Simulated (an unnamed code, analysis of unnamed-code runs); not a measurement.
# LiF (Fm-3m): V_Li, q = 0, part 3 of 3

Aim: the structure, spin and electronic states of V_Li in LiF (Fm-3m) with charge 0. The model is a cell of 64 host atoms with 1 Li taken out.

unnamed code; plane-wave PAW DFT, r2SCAN; relaxation and single points of a defect supercell.

So far: The structure; Relaxing the atoms, r2SCAN; Single point on the relaxed structure.

## (4) One more run at this charge

Level of this step: plane-wave PAW DFT, r2SCAN; relaxation of a defect supercell at fixed charge, one choice changed (unnamed code).

The first relaxation is repeated from undisplaced atoms, with a change in its input.

The input, q0_M1.try0/input.yaml:

```yaml
crystal:
  lattice:
    - [7.97926893, 0.0, 0.0]
    - [0.0, 7.97926893, 0.0]
    - [0.0, 0.0, 7.97926893]
  atoms:
    - { symbol: Li, position: [0.0, 0.0, 0.0] }
    - { symbol: Li, position: [0.0, 0.25, 0.25] }
[... 9 atom lines left out ...]
    - { symbol: Li, position: [0.25, 0.25, 0.5] }
[... 6 atom lines left out ...]
    - { symbol: Li, position: [0.25, 0.5, 0.25] }
[... 8 atom lines left out ...]
    - { symbol: Li, position: [0.25, 0.75, 0.5] }
[... 2 atom lines left out ...]
    - { symbol: F, position: [0.25, 0.5, 0.5] }
[... 2 atom lines left out ...]
    - { symbol: Li, position: [0.5, 0.25, 0.25] }
[... 7 atom lines left out ...]
    - { symbol: Li, position: [0.5, 0.25, 0.75] }
[... 1 atom line left out ...]
    - { symbol: Li, position: [0.75, 0.25, 0.5] }
[... 1 atom line left out ...]
    - { symbol: F, position: [0.5, 0.25, 0.5] }
[... 6 atom lines left out ...]
    - { symbol: F, position: [0.5, 0.5, 0.25] }
[... 6 atom lines left out ...]
    - { symbol: F, position: [0.5, 0.5, 0.75] }
    - { symbol: F, position: [0.5, 0.75, 0.5] }
    - { symbol: F, position: [0.75, 0.5, 0.5] }
    - { symbol: F, position: [0.75, 0.75, 0.75] }
  host:
    repeats: [2, 2, 2]
    atoms:
      - { symbol: Li, position: [0.0, 0.0, 0.0] }
      - { symbol: Li, position: [0.0, 0.5, 0.5] }
      # ... 6 more atoms of the perfect host
basis:
  ecutwfc: 500
  xc_grid: 2
hamiltonian:
  xc: r2scan
kpoints:
  mp_grid: { grid: [1, 1, 1] }
magnetization:
  spin_polarized: true
  initial_magnetization: 1
  spin_locking: { lock_magnetization: hard }
scf:
  occupations: { method: fermi_dirac, width: 0.01 }
  max_iter: 60
output:
  forces: true
  charged_corrections:
    epsilon: 2.09
    static_epsilon: 9.0
    defect_position: [0.5, 0.5, 0.5]
relax:
  f_tol: 0.01
  max_steps: 40
  escape_saddle: false
```

Run with:

```
dft run input.yaml --threads 4 --pin off --max-ram 14131MiB --backend cpu --events-out ev --progress --plain --runs-dir out
```

Numbers of over 12 decimals in the logs are rounded to 6 here.

The log of the run:

```text
[...]
Crystal: 63 atoms, lattice volume = 508.030 Å³
Basis set: ecut = 500 eV, 12965 PW (Γ), exchange–correlation on 120×120×120 points (8 copies of the dense FFT grid, shifted against one another)
Bands: 222, of which v1, the nominal top of the filled ones, is band 159 counted from 1 (158 counted from 0)
Symmetry: 48 space group operations
[...]
k-points: 1
[...]
Starting moments: Σ|m| = 1 μB on 63 of 63 sites
[...]
SCF iter   1: F=—  HF=-32366.591334 eV  |F-HF|=—  |Δ(HF+E_count)|=         —  Δρ=3.41e-2 (↑2.74e-2 ↓3.41e-2)  dr2=1.09e1  dr2_τ=2.28e-1  dr2_m=2.98e-1  M=1.000 μB ∫|m|=1.045 μB  β_m=1.20  ethr=3.10e-3  ⟨swp⟩=6.0  Hψ=1881  notcnv=0  defer=38
[...]
spin=Collinear: Kerker preconditioning applied to the charge; magnetization (m = ρ↑ − ρ↓) channel mixes plain (no charge-response kernel on spin).
SCF iter   2: F=—  HF=-32371.942561 eV  |F-HF|=—  |Δ(HF+E_count)|=    5.35e0  Δρ=2.28e-2 (↑2.28e-2 ↓2.19e-2)  dr2=6.93e0  dr2_τ=8.10e-2  dr2_m=2.82e-3  M=1.000 μB ∫|m|=1.091 μB  β_m=1.20  ethr=3.10e-3  ⟨swp⟩=2.0  Hψ=522  notcnv=0  defer=116  κ⁻¹=1.0e0(r=1)
[...]
SCF iter  20: F=-32373.684624 eV  HF=-32373.684624 eV  |F-HF|=4.06e-7  |Δ(HF+E_count)|=   5.70e-7  Δρ=5.17e-6 (↑4.97e-6 ↓5.17e-6)  dr2=2.21e-7  dr2_τ=6.51e-9  dr2_m=3.57e-9  M=1.000 μB ∫|m|=1.104 μB  ethr=3.26e-10  ⟨swp⟩=3.0  Hψ=1060  notcnv=0
SCF 1 converged in 20 iterations: F = -32373.684624 eV  dr2 = 2.21e-7
[...]
relax step   1: F+E_penalty+E_count = -32373.68462377 eV  Δ(F+E_penalty+E_count) = +0.000e0 eV  max|allowed force component| = 5.589e-1 eV/Å  Δτ_max = 0.0000 Å  (20 SCF iters, dr2 threshold 2.50e-6 eV, accepted)
[...]
relax step   2: F+E_penalty+E_count = -32373.82587547 eV  Δ(F+E_penalty+E_count) = -1.413e-1 eV  max|allowed force component| = 2.940e-1 eV/Å  Δτ_max = 0.0408 Å  (7 SCF iters, dr2 threshold 1.95e-5 eV, accepted)
[...]
relax step   5: F+E_penalty+E_count = -32373.92265787 eV  Δ(F+E_penalty+E_count) = -3.269e-3 eV  max|allowed force component| = 1.312e-2 eV/Å  Δτ_max = 0.0121 Å  (10 SCF iters, dr2 threshold 2.52e-7 eV, accepted)
[...]
relax step   6: F+E_penalty+E_count = -32373.92283136 eV  Δ(F+E_penalty+E_count) = -1.735e-4 eV  max|allowed force component| = 2.231e-3 eV/Å  Δτ_max = 0.0018 Å  (8 SCF iters, accepted)
NSCF: frozen V_eff on 1 k-points
[...]
SCF 7 converged in 2 iterations: F = -32373.922831 eV  dr2 = 1.06e-8
[...]
SCF converged after 2 iterations
[...]
Magnetization: 1.0000 μB (159.0000 up, 158.0000 down)
Absolute magnetization: 1.0849 μB (∫|ρ↑−ρ↓|, with the PAW one-centre terms)
[...]
Per-site moments (μB) at R_I (Å): [(-6.729679078653165e-5, 0.821531), (-0.000162888, 0.820748), (-0.000162888, 0.820748), [... 60 left out ...]
Free energy (F): -32373.922831 eV
[...]
Internal energy: -32373.897827 eV  (E = F + TS)
E sigma→0 (E₀):  -32373.910329 eV
Entropy (-TS):   -0.025004 eV (-0.397 meV/atom)
Fermi energy:    0.487308 (↑ 5.584256, ↓ 0.487308) eV
[...]
--- Forces (eV/Å), atoms counted from 1 ---
  atom   1  Li    -0.00000000     0.00000000     0.00000000
  atom   2  Li    -0.00000000     0.00193938     0.00193938
  [... 9 atoms left out ...]
  atom  12  Li    -0.00057998    -0.00057998     0.00000000
  [... 6 atoms left out ...]
  atom  19  Li    -0.00057998     0.00000000    -0.00057998
  [... 11 atoms left out ...]
  atom  31  F      0.00224666    -0.00000000     0.00000000
  [... 10 atoms left out ...]
  atom  42  Li     0.00000000    -0.00057998     0.00057998
  [... 1 atom left out ...]
  atom  44  Li     0.00057998    -0.00057998     0.00000000
  [... 1 atom left out ...]
  atom  46  F      0.00000000     0.00224666     0.00000000
  [... 6 atoms left out ...]
  atom  53  F      0.00000000    -0.00000000     0.00224666
  [... 6 atoms left out ...]
  atom  60  F      0.00000000    -0.00000000    -0.00224666
  atom  61  F     -0.00000000    -0.00224666     0.00000000
  atom  62  F     -0.00224666     0.00000000     0.00000000
  [... 1 atom left out ...]
  max |Σ_I F_I| component: 5.20e-18 eV/Å
--- Band table (eV) ---
[...]
--- Relaxed structure (6 steps of the walk, 6 accepted, 0 SCFs on fresh bases) ---
  F+E_penalty+E_count = -32373.92283136 eV   max|allowed force component| = 2.231e-3 eV/Å
  atoms:
    - { symbol: Li, position: [0, 0, 0] }
    - { symbol: Li, position: [0, 0.250650, 0.250650] }
    [... 9 atoms left out ...]
    - { symbol: Li, position: [0.255733, 0.255733, 0.500000] }
    [... 6 atoms left out ...]
    - { symbol: Li, position: [0.255733, 0.500000, 0.255733] }
    [... 11 atoms left out ...]
    - { symbol: F, position: [0.238264, 0.500000, 0.500000] }
    [... 10 atoms left out ...]
    - { symbol: Li, position: [0.500000, 0.255733, 0.744267] }
    [... 1 atom left out ...]
    - { symbol: Li, position: [0.744267, 0.255733, 0.500000] }
    [... 1 atom left out ...]
    - { symbol: F, position: [0.500000, 0.238264, 0.500000] }
    [... 6 atoms left out ...]
    - { symbol: F, position: [0.500000, 0.500000, 0.238264] }
    [... 6 atoms left out ...]
    - { symbol: F, position: [0.500000, 0.500000, 0.761736] }
    - { symbol: F, position: [0.500000, 0.761736, 0.500000] }
    - { symbol: F, position: [0.761736, 0.500000, 0.500000] }
    [... 1 atom left out ...]
```

Wall time 50 s (4 threads of Arm Neoverse V2, shared host); peak memory 1.2 GiB.

The change under test: symmetric start. Keys that steer the run, such as step limits, occupations and the start, can differ too, as the input shows.

Step by step:

```
step  energy less that of the first step (eV)  largest force component (eV/Å)
   1                                   0.0000                          0.5589
   2                                  -0.1413                          0.2940
   3                                  -0.2224                          0.0537
   4                                  -0.2348                          0.0635
   5                                  -0.2380                          0.0131
   6                                  -0.2382                          0.0022
```

Forces are held to the 48 operations that the run works with; a distortion that breaks them can't arise in this run.

The atoms that moved most (Å):

| atom | dx | dy | dz | length |
| --- | --- | --- | --- | --- |
| F31 | -0.094 | 0.000 | 0.000 | 0.094 |
| F46 | 0.000 | -0.094 | 0.000 | 0.094 |
| F53 | 0.000 | 0.000 | -0.094 | 0.094 |
| F62 | 0.094 | 0.000 | 0.000 | 0.094 |
| F61 | 0.000 | 0.094 | 0.000 | 0.094 |
| F60 | 0.000 | 0.000 | 0.094 | 0.094 |
| Li58 | -0.046 | 0.000 | -0.046 | 0.065 |
| Li59 | -0.046 | -0.046 | 0.000 | 0.065 |

With the change (symmetric start) the relaxation ends 0.000 eV below the first, level with it.

From the caveats of place-levels on the r2SCAN run of this state at the zone centre alone, each cut to its opening words:

- charge 0 (1 μB): its only k-point is the zone centre, where a defect's energies can be off by tenths of an eV or more
- charge 0 (1 μB): flagged: stability check not made

The relaxation ends 3.8 meV an atom lower, with a largest force component of 0.0022 eV/Å.

## (5) Outcome

- charge: 0
- total moment: 1.00 μB, locked in the input
- energy gained in the first finished relaxation of this state as set up: 0.66 eV, from the randomly displaced start
- largest displacement from the ideal sites: 0.09 Å
- atoms nearest to the centre: F 2.08, F 2.08, F 2.09, F 2.09, F 2.09, F 2.09 Å
- states at the filling edge: filled in part
- largest moment in an atom's sphere: 0.08 μB on F61; 5 others come within a tenth of that

**Reading.** At charge 0 the cell relaxes by 0.66 eV from its start (a figure that depends in part on that start) in its first finished relaxation; after the last one (r2SCAN) atoms stand up to 0.09 Å from the ideal sites. place-levels (r2SCAN) holds charge 0 at 1 μB, and puts (0/−1) at 0.32 eV above the valence top, with a gap of 10.33 eV. The energy fell by 0.664 eV from the randomly displaced start; against the sites as typed, F60 ends farthest off, by 0.09 Å, once the mean shift is taken out. Under r2SCAN at the zone centre alone, some levels at the filling edge are filled in part, under a smearing of 0.01 eV. With the change (symmetric start) the relaxation ends 0.000 eV below the first, level with it. Limits: sampling at the zone centre alone can move energies of charged and open-shell states by tenths of an eV or more in cells of this size; the images are only 8.0 Å apart; r2SCAN makes the gap too small and tends to spread out bound carriers.

[Logs are printed without paths, hosts, clocks, repeated set-up lines and the standing remarks that a program may print on its own settings, such as how far it seeks lower states.]

[Hosts, paths, dates, database ids (printed as entryN), source tags and the programs' standing remarks are cut or masked in the printed files.]

[A defect's name tells the site on which it was built; relaxed atoms can leave that site.]

[For some hosts the program warned that the k-mesh of the response run may be too coarse for force constants and the static dielectric constant; such warnings are not shown here.]
